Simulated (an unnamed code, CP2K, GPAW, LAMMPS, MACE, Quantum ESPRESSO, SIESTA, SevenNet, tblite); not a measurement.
# CP2K on glassy 94B2O3-6CaO (mol %) (77 atoms): settings against a plane-wave reference

How do the settings of CP2K change the result for glassy 94B2O3-6CaO (mol %) (77 atoms)? A plane-wave run serves as the yardstick.

Method: the method is named at each step, in CP2K 2026.2.

**1. The structure**

The cell holds 77 atoms: 30 B, 1 Ca and 46 O. Its edges and angles: a = 9.702 Å, b = 9.702 Å, c = 9.702 Å, α = 90.0°, β = 90.0°, γ = 90.0°. 77 atoms (30 B, 1 Ca, 46 O) placed at random at 1.98 g/cm³, melted at 3000 K for 20 ps at fixed volume with the Buckingham and Coulomb pair potential of Guillot and Sator (Geochim. Cosmochim. Acta 71, 1249 (2007)) with the boron terms of Wang et al. (J. Non-Cryst. Solids 498, 294 (2018)). Quenched from 3000 K to 300 K at 20 K/ps and fixed volume, held 10 ps at zero pressure.

The yardstick, on the same geometry:

| Item | Value |
| --- | --- |
| method | Kohn-Sham DFT, PBE, SSSP efficiency 1.3.0 pseudopotentials, plane waves (Quantum ESPRESSO 7.5); sssp-pbe-1.3.0-efficiency, cutoffs 60/480 Ry, Γ point |
| r.m.s. force component | 0.9424 eV/Å |
| longest force | 4.225 eV/Å |
| pressure | -9.69 GPa |
| gap (highest filled to lowest empty level) | 3.852 eV |
| time | 2.3 min on 2 MPI ranks of Arm Neoverse V2, shared host |
| CPU time | 4.6 min |

**2. PBE, DZVP-UZH, 600/50 Ry, diagonalisation**

Method: Kohn-Sham DFT, PBE, GTH-PBE pseudopotentials, Gaussian and plane waves, DZVP-MOLOPT (UZH set), diagonalisation.

The input, input.inp:

```
&GLOBAL
  PROJECT cell
  RUN_TYPE ENERGY_FORCE
  PRINT_LEVEL LOW
&END GLOBAL
&FORCE_EVAL
  METHOD QS
  STRESS_TENSOR ANALYTICAL
  &DFT
    BASIS_SET_FILE_NAME BASIS_MOLOPT_UZH
    POTENTIAL_FILE_NAME POTENTIAL_UZH
    &MGRID
      CUTOFF 600
      REL_CUTOFF 50
      NGRIDS 5
    &END MGRID
    &QS
      EPS_DEFAULT 1.0E-12
    &END QS
    &SCF
      SCF_GUESS ATOMIC
      EPS_SCF 1.0E-06
      MAX_SCF 200
      ADDED_MOS 14
      &DIAGONALIZATION
        ALGORITHM STANDARD
      &END DIAGONALIZATION
      &SMEAR ON
        METHOD FERMI_DIRAC
        ELECTRONIC_TEMPERATURE [K] 580
      &END SMEAR
      &MIXING
        METHOD BROYDEN_MIXING
        ALPHA 0.3
        NBROYDEN 8
      &END MIXING
      &PRINT
        &RESTART OFF
        &END RESTART
      &END PRINT
    &END SCF
    &XC
      &XC_FUNCTIONAL PBE
      &END XC_FUNCTIONAL
    &END XC
    &PRINT
      &MULLIKEN ON
      &END MULLIKEN
      &LOWDIN ON
      &END LOWDIN
      &MO ON
        EIGENVALUES T
        OCCUPATION_NUMBERS T
        MO_INDEX_RANGE 177 200
        &EACH
          QS_SCF 0
        &END EACH
        ADD_LAST NUMERIC
      &END MO
    &END PRINT
  &END DFT
  &SUBSYS
    &CELL
      A 9.70233 0.00000 0.00000
      B 0.00000 9.70233 0.00000
      C 0.00000 0.00000 9.70233
    &END CELL
    &COORD
      B 3.72375 9.64305 6.47805
      B 0.78589 7.60595 3.09010
      B 6.65366 2.26064 9.37798
      B 1.61757 7.08833 9.28736
      B 5.28622 3.91023 7.71442
      B 8.71551 0.78569 0.23916
      B 7.30508 5.19987 4.88309
      B 2.62361 9.61045 9.56330
      B 4.84457 2.32759 5.56448
      B 3.12202 5.42195 7.68910
      B 8.15956 6.58352 2.09832
      B 2.74508 5.98576 2.63030
      B 1.96365 2.33225 3.87327
      B 0.33279 2.21029 1.98762
      B 5.01902 0.54304 1.05717
      B 9.33345 3.49682 8.02276
      B 7.82328 3.80807 2.42713
      B 9.11514 6.13410 8.63071
      B 6.00468 8.90606 3.29627
      B 3.14152 3.66535 1.28672
      B 7.88004 0.02086 5.09401
      B 1.97307 2.35844 8.92546
      B 7.82813 7.37154 6.53588
      B 5.54197 8.18013 7.81426
      B 5.06471 6.39374 3.86997
      B 5.30358 2.90051 2.90138
      B 8.18033 2.77487 5.58670
      B 1.68520 9.46579 4.84505
      B 7.20379 8.21768 0.20821
      B 2.10114 4.73095 5.15951
      Ca 0.73485 7.36756 6.26858
      O 8.13647 1.41237 5.22383
      O 4.36149 8.88685 7.46119
      O 7.95135 5.20714 2.23978
      O 5.08732 2.49233 4.21256
      O 2.12064 0.94394 8.77265
      O 2.49214 6.41033 8.44782
      O 1.60302 2.40472 2.53279
      O 6.07599 5.54566 4.34325
      O 0.34298 6.61321 9.53370
      O 1.31845 5.70371 4.49693
      O 6.10286 3.34187 8.70658
      O 5.75135 1.38054 0.25090
      O 1.91893 7.12025 2.40695
      O 2.48535 5.02600 6.50211
      O 1.95531 8.41939 9.51828
      O 4.19150 3.11600 2.05233
      O 8.08757 9.27446 0.09780
      O 5.23402 3.32033 6.46292
      O 5.45669 9.66566 2.23086
      O 2.39997 3.47838 4.59066
      O 8.58782 7.01469 7.67959
      O 7.11210 9.33277 4.01356
      O 2.56782 9.10777 5.84313
      O 8.00103 1.89428 9.40544
      O 7.35233 7.24716 1.18989
[... 17 atom lines left out ...]
      O 8.99387 3.06856 2.33069
      O 9.16162 7.25472 2.78796
      O 0.02668 1.18310 1.13993
      O 3.76499 5.96625 3.63236
    &END COORD
    &KIND B
      BASIS_SET DZVP-MOLOPT-PBE-GTH-q3
      POTENTIAL GTH-PBE-q3
    &END KIND
    &KIND Ca
      BASIS_SET DZVP-MOLOPT-PBE-GTH-q10
      POTENTIAL GTH-PBE-q10
    &END KIND
    &KIND O
      BASIS_SET DZVP-MOLOPT-PBE-GTH-q6
      POTENTIAL GTH-PBE-q6
    &END KIND
  &END SUBSYS
  &PRINT
    &FORCES ON
    &END FORCES
    &STRESS_TENSOR ON
    &END STRESS_TENSOR
  &END PRINT
&END FORCE_EVAL
```

Run with:

```bash
$ OMP_NUM_THREADS=1 mpirun -np 4 cp2k.psmp -i input.inp > output.txt
```

Numbers of over 12 decimals in the logs are rounded to 6 here.

What it wrote:

```text
CP2K| version string:                                       CP2K version 2026.2
 CP2K| Input file name                                                 input.inp
 GLOBAL| Basis set file name                                    BASIS_MOLOPT_UZH
 GLOBAL| Potential file name                                       POTENTIAL_UZH
 GLOBAL| Run type                                                   ENERGY_FORCE
 GLOBAL| Total number of message passing processes                             4
 GLOBAL| Number of threads for this process                                    1
 TOTAL NUMBERS AND MAXIMUM NUMBERS
  Total number of            - Atomic kinds:                                   3
                             - Atoms:                                         77
                             - Shell sets:                                    77
                             - Shells:                                       386
                             - Primitive Cartesian functions:                386
                             - Cartesian basis functions:                   1079
                             - Spherical basis functions:                   1002
  Maximum angular momentum of- Orbital basis functions:                        2
                             - Local part of the GTH pseudopotential:          2
                             - Non-local part of the GTH pseudopotential:      3
 SCF PARAMETERS         Density guess:                                    ATOMIC
                        max_scf:                                             200
                        eps_scf:                                        1.00E-06
                        added MOs                                        14    0
                        Mixing method:                            BROYDEN_MIXING
                                                charge density mixing in g-space
                        Smear method:                                FERMI_DIRAC
                        Electronic temperature [K]:                        580.0
                        Electronic temperature [a.u.]:                  1.84E-03
                        Accuracy threshold:                             1.00E-10
 Extrapolation method: initial_guess
 Number of electrons:                                                        376
 Number of occupied orbitals:                                                188
 Number of molecular orbitals:                                               202
 Number of orbital functions:                                               1002
 Number of independent orbital functions:                                   1002
 SCF WAVEFUNCTION OPTIMIZATION
  Step     Update method      Convergence         Total energy    Change
     1 NoMix/Diag. 0.30E+00     1.16613292      -861.7871455477 -8.62E+02
     2 Broy./Diag. 0.30E+00     0.12931286      -794.0041660156  6.78E+01
     3 Broy./Diag. 0.30E+00     0.04870831      -846.3473139203 -5.23E+01
     4 Broy./Diag. 0.30E+00     0.04694211      -861.3319041723 -1.50E+01
     5 Broy./Diag. 0.30E+00     0.01402475      -861.4650154631 -1.33E-01
     6 Broy./Diag. 0.30E+00     0.00397665      -862.4083008012 -9.43E-01
     7 Broy./Diag. 0.30E+00     0.00386483      -862.0833282843  3.25E-01
[...]
14 Broy./Diag. 0.30E+00     0.00000574      -862.1079371215  5.24E-04
    15 Broy./Diag. 0.30E+00     0.00000165      -862.1078691525  6.80E-05
    16 Broy./Diag. 0.30E+00     0.00000080      -862.1078916162 -2.25E-05
  *** SCF run converged in    16 steps ***
  Electronic density on regular grids:       -376.0000000000        0.0000000000
  Core density on regular grids:              375.9999999997       -0.0000000003
  Total charge density on r-space grids:       -0.0000000003
  Total charge density g-space grids:          -0.0000000003
  Overlap energy of the core charge distribution:               3.34447e-05
  Self energy of the core charge distribution:              -2169.967726
  Core Hamiltonian energy:                                    630.029355
  Hartree energy:                                             878.140680
  Exchange-correlation energy:                               -200.310234
  Electronic entropic energy:                                  -0.000000
  Fermi energy:                                                 0.124381
  Total energy:                                              -862.107892
  Total energy (extrapolated to T->0):                       -862.107892
 MO| EIGENVALUES AND OCCUPATION NUMBERS
 MO|
 MO|  Index      Eigenvalue [a.u.]        Eigenvalue [eV]             Occupation
 MO|    177              -0.002473              -0.067282               2.000000
 MO|    178              -0.000155              -0.004211               2.000000
 MO|    179               0.006311               0.171720               2.000000
 MO|    180               0.009906               0.269544               2.000000
 MO|    181               0.012635               0.343827               2.000000
 MO|    182               0.015195               0.413463               2.000000
[...]
MO|    198               0.231875               6.309640               0.000000
 MO|    199               0.237415               6.460389               0.000000
 MO|    200               0.239506               6.517285               0.000000
 MO| Sum:                                                             376.000000
 MO| E(Fermi):            0.124381 a.u.          3.384570 eV
 MO| Band gap:            0.138238 a.u.          3.761651 eV
 !-----------------------------------------------------------------------------!
                     Mulliken Population Analysis
 #  Atom  Element  Kind  Atomic population                           Net charge
       1     B        1          2.555202                              0.444798
       2     B        1          2.534503                              0.465497
       3     B        1          2.557827                              0.442173
       4     B        1          2.657909                              0.342091
       5     B        1          2.567650                              0.432350
       6     B        1          2.523052                              0.476948
[...]
# Total charge                            376.000000                 -0.000000
 !-----------------------------------------------------------------------------!
 LOWDIN POPULATION ANALYSIS
 #  Atom  Element  Kind  Atomic population                           Net charge
[...]
75     O        3          5.634172                              0.365828
      76     O        3          5.640599                              0.359401
      77     O        3          5.673899                              0.326101
 # Total charge                            376.000000                 -0.000000
 ENERGY| Total FORCE_EVAL ( QS ) energy [hartree]           -862.107910
 FORCES| Atomic forces [hartree/bohr]
 FORCES|   Atom     x               y               z               |f|
 FORCES|      1  3.20971741E-02  1.00849016E-03 -1.79100888E-03   3.21629188E-02
 FORCES|      2  3.70991036E-05 -4.44794627E-02 -2.29123666E-02   5.00339937E-02
 FORCES|      3 -1.86411394E-02 -2.86984906E-02 -2.66100992E-03   3.43245745E-02
 FORCES|      4  1.29583080E-02  2.27045787E-02 -7.34338829E-03   2.71540235E-02
 FORCES|      5 -1.84412883E-02 -2.15844802E-02  1.07630295E-02   3.03613851E-02
 FORCES|      6 -4.27913276E-02  2.79101343E-02  2.97895000E-02   5.91395606E-02
[...]
FORCES|     75  1.58106308E-02  1.01338659E-02 -1.11099978E-04   1.87798729E-02
 FORCES|     76  6.46525778E-03 -3.89486206E-02 -2.38345886E-02   4.61181333E-02
 FORCES|     77  1.31896496E-02 -5.54923902E-03 -1.60433665E-02   2.14976863E-02
 FORCES| Sum     1.07701797E-03 -1.61204783E-03  1.98485868E-03
 FORCES| Total atomic force                                       2.77458644E-03
 STRESS| Analytical stress tensor [bar]
 STRESS|                        x                   y                   z
 STRESS|      x       -7.48098813601E+04   8.94001907715E+03  -3.98182455934E+04
 STRESS|      y        8.94001907715E+03  -1.12474470651E+05  -4.91961348275E+03
 STRESS|      z       -3.98182455934E+04  -4.91961348275E+03  -4.84453782766E+04
 STRESS| 1/3 Trace                                            -7.85765767625E+04
```

Hardware: 4 MPI ranks of Arm Neoverse V2, shared host.

Banners, paths, timers and routine set-up lines are dropped from the logs unmarked, and long logs keep their key lines alone; longer cuts are marked.

Compared with the plane-wave run:

- r.m.s. force component: 0.9725 eV/Å
- r.m.s. difference of force components: 92.16 meV/Å
- longest difference of force vectors: 324.4 meV/Å
- force difference over r.m.s. force: 9.779 %
- slope of forces against the reference's: 1.028
- correlation of force components: 0.9959
- gap (highest filled to lowest empty level): 3.762 eV
- gap difference: -0.0904 eV
- pressure: -7.858 GPa
- pressure difference: 1.832 GPa

Length of the force difference by element (eV/Å):

| element | atoms | mean | most |
| --- | --- | --- | --- |
| B | 30 | 0.075 | 0.21 |
| Ca | 1 | 0.12 | 0.12 |
| O | 46 | 0.18 | 0.32 |

Levels nearest the highest filled one (eV from it): -1.28, -1.22, -1.04, -0.95, -0.87, -0.80, -0.75, -0.64, -0.53, -0.37, -0.18, 0.00, 3.76, 4.07, 4.20, 4.41, 4.59, 4.62, 4.73, 4.86, 4.99, 5.09, 5.24, 5.30.

Local excerpt of 12 atoms (numbers count through the whole input) about Ca31, the only Ca atom; x, y, z are measured from there.

| atom | x | y | z | distance (Å) | Mulliken charge (e) | Fx | Fy | Fz (eV/Å) |
| --- | --- | --- | --- | --- | --- | --- | --- | --- |
| Ca31 | 0.00 | 0.00 | 0.00 | 0.00 | 1.32 | 0.64 | -1.33 | -1.21 |
| O52 | -1.85 | -0.35 | 1.41 | 2.35 | -0.33 | 1.75 | 0.63 | 2.08 |
| O60 | 0.23 | 1.18 | -2.18 | 2.49 | -0.31 | 0.12 | 1.15 | 1.89 |
| O41 | 0.58 | -1.66 | -1.77 | 2.50 | -0.67 | 1.19 | -1.59 | 2.29 |
| O65 | -2.08 | 1.38 | -0.30 | 2.51 | -0.48 | 1.30 | -0.26 | 0.57 |
| O54 | 1.83 | 1.74 | -0.43 | 2.56 | -0.38 | -0.73 | -1.55 | 0.95 |
| B23 | -2.61 | 0.00 | 0.27 | 2.62 | 0.35 | -4.22 | 0.40 | -1.29 |
| B28 | 0.95 | 2.10 | -1.42 | 2.71 | 0.47 | 1.24 | 2.72 | -2.48 |
| O69 | -2.51 | -1.10 | -0.69 | 2.82 | -0.36 | 0.93 | -0.87 | -0.53 |
| O45 | 1.75 | -2.34 | 0.23 | 2.93 | -0.36 | 0.09 | 0.24 | 0.83 |
| O37 | 1.76 | -0.96 | 2.18 | 2.96 | -0.29 | 0.14 | -0.54 | -0.24 |
| B18 | -1.32 | -1.23 | 2.36 | 2.97 | 0.38 | 0.00 | -1.92 | -1.60 |

Forces lie 9.8 % from the reference's.

**3. PBE, DZVP-MOLOPT-SR, 600/50 Ry, TRS4 filter 1e-06, SCF 1e-06**

Method: Kohn-Sham DFT, PBE, GTH-PBE pseudopotentials, Gaussian and plane waves, DZVP-MOLOPT-SR-GTH, linear-scaling purification of the density matrix.

The input, input.inp:

```
&GLOBAL
  PROJECT cell
  RUN_TYPE ENERGY_FORCE
  PRINT_LEVEL LOW
&END GLOBAL
&FORCE_EVAL
  METHOD QS
  STRESS_TENSOR ANALYTICAL
  &DFT
    BASIS_SET_FILE_NAME BASIS_MOLOPT
    POTENTIAL_FILE_NAME GTH_POTENTIALS
    &MGRID
      CUTOFF 600
      REL_CUTOFF 50
      NGRIDS 5
    &END MGRID
    &QS
      EPS_DEFAULT 1.0E-10
      LS_SCF T
    &END QS
    &LS_SCF
      PURIFICATION_METHOD TRS4
      EPS_FILTER 1.0E-06
      EPS_SCF 1.0E-06
      MAX_SCF 60
      S_PRECONDITIONER ATOMIC
      MIXING_FRACTION 0.45
      REPORT_ALL_SPARSITIES F
    &END LS_SCF
    &XC
      &XC_FUNCTIONAL PBE
      &END XC_FUNCTIONAL
    &END XC
    &PRINT
      &MULLIKEN ON
      &END MULLIKEN
    &END PRINT
  &END DFT
  &SUBSYS
    &CELL
      A 9.70233 0.00000 0.00000
      B 0.00000 9.70233 0.00000
      C 0.00000 0.00000 9.70233
    &END CELL
    &COORD
      SCALED
      B 0.38380 0.99389 0.66768
      B 0.08100 0.78393 0.31849
      B 0.68578 0.23300 0.96657
      B 0.16672 0.73058 0.95723
      B 0.54484 0.40302 0.79511
      B 0.89829 0.08098 0.02465
      B 0.75292 0.53594 0.50329
      B 0.27041 0.99053 0.98567
      B 0.49932 0.23990 0.57352
      B 0.32178 0.55883 0.79250
      B 0.84099 0.67855 0.21627
      B 0.28293 0.61694 0.27110
      B 0.20239 0.24038 0.39921
      B 0.03430 0.22781 0.20486
      B 0.51730 0.05597 0.10896
      B 0.96198 0.36041 0.82689
      B 0.80633 0.39249 0.25016
      B 0.93948 0.63223 0.88955
      B 0.61889 0.91793 0.33974
      B 0.32379 0.37778 0.13262
[... 53 atom lines left out ...]
      O 0.92698 0.31627 0.24022
      O 0.94427 0.74773 0.28735
      O 0.00275 0.12194 0.11749
      O 0.38805 0.61493 0.37438
    &END COORD
    &KIND B
      BASIS_SET DZVP-MOLOPT-SR-GTH-q3
      POTENTIAL GTH-PBE-q3
    &END KIND
    &KIND Ca
      BASIS_SET DZVP-MOLOPT-SR-GTH-q10
      POTENTIAL GTH-PBE-q10
    &END KIND
    &KIND O
      BASIS_SET DZVP-MOLOPT-SR-GTH-q6
      POTENTIAL GTH-PBE-q6
    &END KIND
  &END SUBSYS
  &PRINT
    &FORCES ON
    &END FORCES
    &STRESS_TENSOR ON
    &END STRESS_TENSOR
  &END PRINT
&END FORCE_EVAL
```

What it wrote:

```text
CP2K| version string:                                       CP2K version 2026.2
 CP2K| Input file name                                                 input.inp
 GLOBAL| Basis set file name                                        BASIS_MOLOPT
 GLOBAL| Potential file name                                      GTH_POTENTIALS
 GLOBAL| Run type                                                   ENERGY_FORCE
 GLOBAL| Total number of message passing processes                             4
 GLOBAL| Number of threads for this process                                    1
 TOTAL NUMBERS AND MAXIMUM NUMBERS
  Total number of            - Atomic kinds:                                   3
                             - Atoms:                                         77
[... lines left out ...]
 Re-scaling the density matrix to get the right number of electrons
[... lines left out ...]
 SCF run converged in    11 steps.
 !-----------------------------------------------------------------------------!
                     Mulliken Population Analysis
 #  Atom  Element  Kind  Atomic population                           Net charge
       1     B        1          2.654023                              0.345977
       2     B        1          2.624291                              0.375709
       3     B        1          2.692866                              0.307134
[...]
76     O        3          6.205534                             -0.205534
      77     O        3          6.251671                             -0.251671
 # Total charge                            376.000013                 -0.000013
 !-----------------------------------------------------------------------------!
 ENERGY| Total FORCE_EVAL ( QS ) energy [hartree]           -862.113729
 FORCES| Atomic forces [hartree/bohr]
 FORCES|   Atom     x               y               z               |f|
 FORCES|      1  3.28013301E-02  1.17239104E-03 -1.30210424E-03   3.28480933E-02
 FORCES|      2  2.04720892E-04 -4.34152566E-02 -2.33018658E-02   4.92737594E-02
 FORCES|      3 -1.90608179E-02 -2.89120964E-02 -2.42870288E-03   3.47148771E-02
[...]
FORCES|     76  6.23185146E-03 -3.87692039E-02 -2.37072273E-02   4.58685052E-02
 FORCES|     77  1.26021134E-02 -5.56104821E-03 -1.55751282E-02   2.07923817E-02
 FORCES| Sum     1.15280123E-03 -1.57929390E-03  1.96296102E-03
 FORCES| Total atomic force                                       2.77062012E-03
 STRESS| Analytical stress tensor [bar]
 STRESS|                        x                   y                   z
 STRESS|      x       -7.29233516131E+04   8.42986041475E+03  -3.93747011724E+04
 STRESS|      y        8.42986041475E+03  -1.10203442820E+05  -5.05734500680E+03
 STRESS|      z       -3.93747011724E+04  -5.05734500680E+03  -4.76256551613E+04
 STRESS| 1/3 Trace                                            -7.69174831982E+04
```

Hardware: 4 MPI ranks.

Numbers from this run, and their distance from the reference:

```yaml
r_m_s_force_component: 0.9569 eV/Å
r_m_s_difference_of_force_components: 108.9 meV/Å
longest_difference_of_force_vectors: 713.2 meV/Å
force_difference_over_r_m_s_force: 11.56 %
slope_of_forces_against_the_reference_s: 1.009
correlation_of_force_components: 0.9935
pressure: -7.692 GPa
pressure_difference: 1.998 GPa
energy_less_the_same_level_run_s: 0.1753 meV/atom
r_m_s_force_difference_from_the_same_level_run: 64.61 meV/Å
```

Against the first run (9.8 %), the force difference from the reference is 12 % (11 SCF steps against 16).

[end of part 1 of 2]

[Also dropped from logs without a mark: logging warnings of Python, and SIESTA's first energy breakdown and zero terms.]

[Logs are printed without paths, hosts, clocks, repeated set-up lines and the standing remarks that a program may print on its own settings, such as how far it seeks lower states.]

[Hosts, paths, dates, database ids (printed as entryN), source tags and the programs' standing remarks are cut or masked in the printed files.]
